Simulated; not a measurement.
# Band gap of Sn2SbS2I3 (Cmcm) from density functionals to GW, part 2 of 2

Wanted: a ladder of band gaps for Sn2SbS2I3 (Cmcm), from density functionals to G0W0.

Density functionals, hybrids and G0W0, plane waves, PAW. Known limits of the many-body steps: finite bands, screening cutoff and k mesh; no spin-orbit coupling in G0W0.

So far. Step 3 (LDA+SOC on the 6×6×2 mesh): Over mesh and listed points the gap is 0.447 eV, direct, at k = (-0.500, 0.500, 0.000). LDA+SOC against LDA: 0.447 − 0.561 = −0.114 eV. Mesh, set of files and cutoff are the same, but the valence top lies at another k point, so this need not be the shift of one pair of states.

**5. G0W0@LDA, 4×4×2 mesh, 1506 empty bands, screening to 120 eV, hard PAW files**

G0W0 replaces the xc potential by a self-energy built once from the orbitals of the start. Levels are corrected in the window of bands that the input names, at points of the mesh.

This step: G0W0 on LDA, plane waves, PAW.

input.yaml

```yaml
crystal:
  lattice:
    - [2.174357, -7.232554, 0.0]
    - [2.174357, 7.232554, 0.0]
    - [0.0, 0.0, 16.047896]
  atoms:
    - { symbol: Sn, position: [0.866762, 0.133238, 0.479299] }
    - { symbol: Sn, position: [0.133238, 0.866762, 0.979299] }
    - { symbol: Sn, position: [0.133238, 0.866762, 0.520701] }
    - { symbol: Sn, position: [0.866762, 0.133238, 0.020701] }
    - { symbol: Sb, position: [0.795872, 0.204128, 0.75] }
    - { symbol: Sb, position: [0.204128, 0.795872, 0.25] }
    - { symbol: S, position: [0.271246, 0.728754, 0.085388] }
    - { symbol: S, position: [0.271246, 0.728754, 0.414612] }
    - { symbol: S, position: [0.728754, 0.271246, 0.585388] }
    - { symbol: S, position: [0.728754, 0.271246, 0.914612] }
    - { symbol: I, position: [0.567315, 0.432685, 0.132419] }
    - { symbol: I, position: [0.432685, 0.567315, 0.632419] }
    - { symbol: I, position: [0.850178, 0.149822, 0.25] }
    - { symbol: I, position: [0.432685, 0.567315, 0.867581] }
    - { symbol: I, position: [0.567315, 0.432685, 0.367581] }
    - { symbol: I, position: [0.149822, 0.850178, 0.75] }
kpoints:
  mp_grid: { grid: [4, 4, 2] }
hamiltonian:
  xc: lda
  pseudopotentials: { kind: paw, source: dft }
scf:
  occupations: { method: fixed }
gw:
  n_empty_bands: 1506
  ecut_chi: 120.0
  qp_bands: [v4, c4]
  qp_kpoints: band_edges
  screening: { model: contour_deformation }
```

Command:

```
dft run input.yaml --threads 16 --pin off --max-ram 82944MiB --backend cuda --events-out ev --progress --plain --runs-dir out --devices 1 --max-vram 78GiB
```

Numbers of over 12 decimals in the logs are rounded to 6 here.

What it wrote:

```text
GPUs: using 1 of 1 available (devices: 1).
[...]
Crystal: 16 atoms, lattice volume = 504.743 Å³
Basis set: ecut = 640 eV, 18479 PW (Γ)
Bands: 154, of which v1, the nominal top of the filled ones, is band 128 counted from 1 (127 counted from 0)
Symmetry: 8 space group operations
[...]
k-points: 14 of 32
[...]
8   130      8.8283   -10.2641    -3.6173   -14.1677  0.7329     9.1172     9.1146  root
     8   131      8.8979   -10.2096    -3.7158   -14.2347  0.7340     9.2104     9.2072  root
[...]
13   129      7.9689    -9.4366    -3.3520   -13.0880  0.7572     8.2700     8.2683  root
    13   130      7.9689    -9.4366    -3.3520   -13.0880  0.7572     8.2700     8.2683  root
    13   131      8.3921    -9.9871    -3.5458   -13.8237  0.7394     8.6851     8.6829  root
    13   132      8.3921    -9.9871    -3.5458   -13.8237  0.7394     8.6851     8.6829  root
[key lines of the parts left out:]
SCF converged after 10 iterations
```

Elapsed: 5.1 min, on 1 × NVIDIA GB200 (shared by 2 runs) with 16 threads of Arm Neoverse V2, shared host; peak memory 15 GiB.

Numbers from this step:

```
bands summed                                    : 1634
RPA ε∞ on this mesh (eigenvalues)               : 9.374, 13.08, 13.11
plane waves in the screening matrix             : 1511
G0W0 gap over the corrected points              : 1.106 eV
k of the valence top                            : -0.5, -0.5, 0
k of the conduction bottom                      : -0.5, -0.5, 0
starting gap on the mesh                        : 0.5611 eV
Z at the valence top                            : 0.7323
Z at the conduction bottom                      : 0.7586
least direct G0W0 gap over the corrected points : 1.106 eV
```

Over 12 of 14 irreducible mesh points the G0W0 gap is 1.106 eV, direct, at k = (-0.500, -0.500, 0.000). The LDA gap of this run on the mesh is 0.561 eV. The two states that bound the G0W0 gap lie that far apart at the start, so the correction of the gap is 1.106 − 0.561 = +0.545 eV. The program's warnings for this run: eigensolver not converged; metallic iterate.

**6. All levels together**

Each gap is the least one over the points named; times are wall times on shared hosts, not benchmarks. A G0W0 time includes the run's own self-consistent start. Runs with listed points see these and the mesh alone, so an edge that moves elsewhere is missed. Rows marked * are further runs, not shown as steps, whose inputs differ from the G0W0 step on the same start in the columns given; solver thresholds can differ too. Symmetry makes (-0.500, 0.500, 0.000) and (-0.500, -0.500, 0.000) one point.

```
    level   mesh       files, cutoff  bands summed, screening                            points  gap (eV)              valence top        conduction bottom  least direct gap (eV)     time
      LDA  6×6×2  soft_2 PAW, 420 eV                        -                     mesh and path     0.561   (-0.450, 0.450, 0.000)   (-0.500, 0.500, 0.000)                  0.561    5.9 s
  LDA+SOC  6×6×2  soft_2 PAW, 420 eV                        -            mesh and listed points     0.447   (-0.500, 0.500, 0.000)   (-0.500, 0.500, 0.000)                  0.447     15 s
    HSE06  4×4×2  soft_2 PAW, 420 eV                        -            mesh and listed points     1.148   (-0.500, 0.500, 0.000)   (-0.500, 0.500, 0.000)                  1.148     51 s
G0W0@LDA*  4×4×2    hard PAW, 640 eV               799, 70 eV  12 of 14 irreducible mesh points     1.046  (-0.500, -0.500, 0.000)  (-0.500, -0.500, 0.000)                  1.046  2.6 min
 G0W0@LDA  4×4×2    hard PAW, 640 eV             1634, 120 eV  12 of 14 irreducible mesh points     1.106  (-0.500, -0.500, 0.000)  (-0.500, -0.500, 0.000)                  1.106  5.1 min
G0W0@LDA*  6×6×2    hard PAW, 640 eV               799, 70 eV  21 of 26 irreducible mesh points     1.051  (-0.500, -0.500, 0.000)  (-0.500, -0.500, 0.000)                  1.051  8.3 min
```

**7. Results**

* LDA, over mesh and path: 0.561 eV
* LDA+SOC, over mesh and listed points: 0.447 eV
* HSE06, over mesh and listed points: 1.148 eV
* G0W0@LDA (1634 bands, 4×4×2), over 12 of 14 irreducible mesh points: 1.106 eV
* known limits: finite bands, screening cutoff and k mesh; no spin-orbit coupling in G0W0

In words: The rows run from 0.447 eV (LDA+SOC) to 1.148 eV (HSE06). They differ in mesh, files, plane-wave cutoff, bands and screening cutoff of G0W0 and the points over which the gap was sought as well as in level, so only pairs that share these are like for like. No two rows share mesh, files, cutoffs and edge points. G0W0@LDA (1634 bands, 4×4×2) moves the gap of its own start on the mesh by 1.106 − 0.561 = +0.545 eV, between the same two levels. Over mesh and path, LDA puts the valence top at k = (-0.450, 0.450, 0.000), which is no corrected point. The start's gap on the mesh of the G0W0 run, 0.561 eV, is no wider than the 0.561 eV found there (the runs differ in mesh (6×6×2 and 4×4×2), files (soft_2 PAW and hard PAW) and plane-wave cutoff (420 eV and 640 eV)), so it is not shown that this mesh misses an edge. Levels at other points were not corrected, so a lower G0W0 gap elsewhere in the zone is not ruled out. What spin-orbit coupling does to the G0W0 levels was not computed, so no sum with the G0W0 gap is formed. For G0W0@LDA: from 799 bands and 70 eV to 1634 bands and 120 eV the gap moves by 1.106 − 1.046 = +0.060 eV; bands and screening cutoff rise together, so their parts are not told apart. Two runs can't test a law of convergence, so the limit is not known. With the 6×6×2 mesh in place of the 4×4×2 mesh and all else as in the G0W0@LDA row with 799 bands, the gap differs by 1.051 − 1.046 = +0.005 eV, and that of the start by 0.561 − 0.561 = +0.000 eV. For G0W0@LDA (1634 bands, 4×4×2): the program's warnings for this run: eigensolver not converged; metallic iterate. For the further run with 799 bands on the 4×4×2 mesh, the program warns: metallic iterate. For the further run with 799 bands on the 6×6×2 mesh, the program warns: metallic iterate. The G0W0 runs are scalar-relativistic. G0W0 is shown with one set of atomic data (hard PAW), so the error from the files is not known here. Failed or unusable runs of this series, left out of the table: G0W0@HSE06 (4×4×2 mesh, hard PAW files, 640 eV, 1506 empty bands) reached its time limit after 15 min; HSE06+SOC (4×4×2 mesh, soft_2 PAW files, 420 eV) reached its time limit after 62 s.

[Paths, hosts, dates, memory and timing lines, banners, echoed tables and standing remarks are left out of the program output.]

[Logs are printed without paths, hosts, clocks, repeated set-up lines and the standing remarks that a program may print on its own settings, such as how far it seeks lower states.]

[Runs of the session that timed out or met a known fault of the program may be left out.]

[Cells called generated may have been cut or substituted from an entry of the Crystallography Open Database or the Materials Project.]

[Hosts, paths, dates, database ids (printed as entryN), source tags and the programs' standing remarks are cut or masked in the printed files.]

[Where an RPA ε∞ is given, it is that of the G0W0 mesh and is not shown converged in it. Names of k-points follow the symmetry that the program found, which can be lower than the space group named. Band edges on a path are those of the sampled points; other points can move an edge, and change direct to indirect where valleys lie close.]

[Hybrid gaps are those of their k-mesh and are not shown converged in it.]
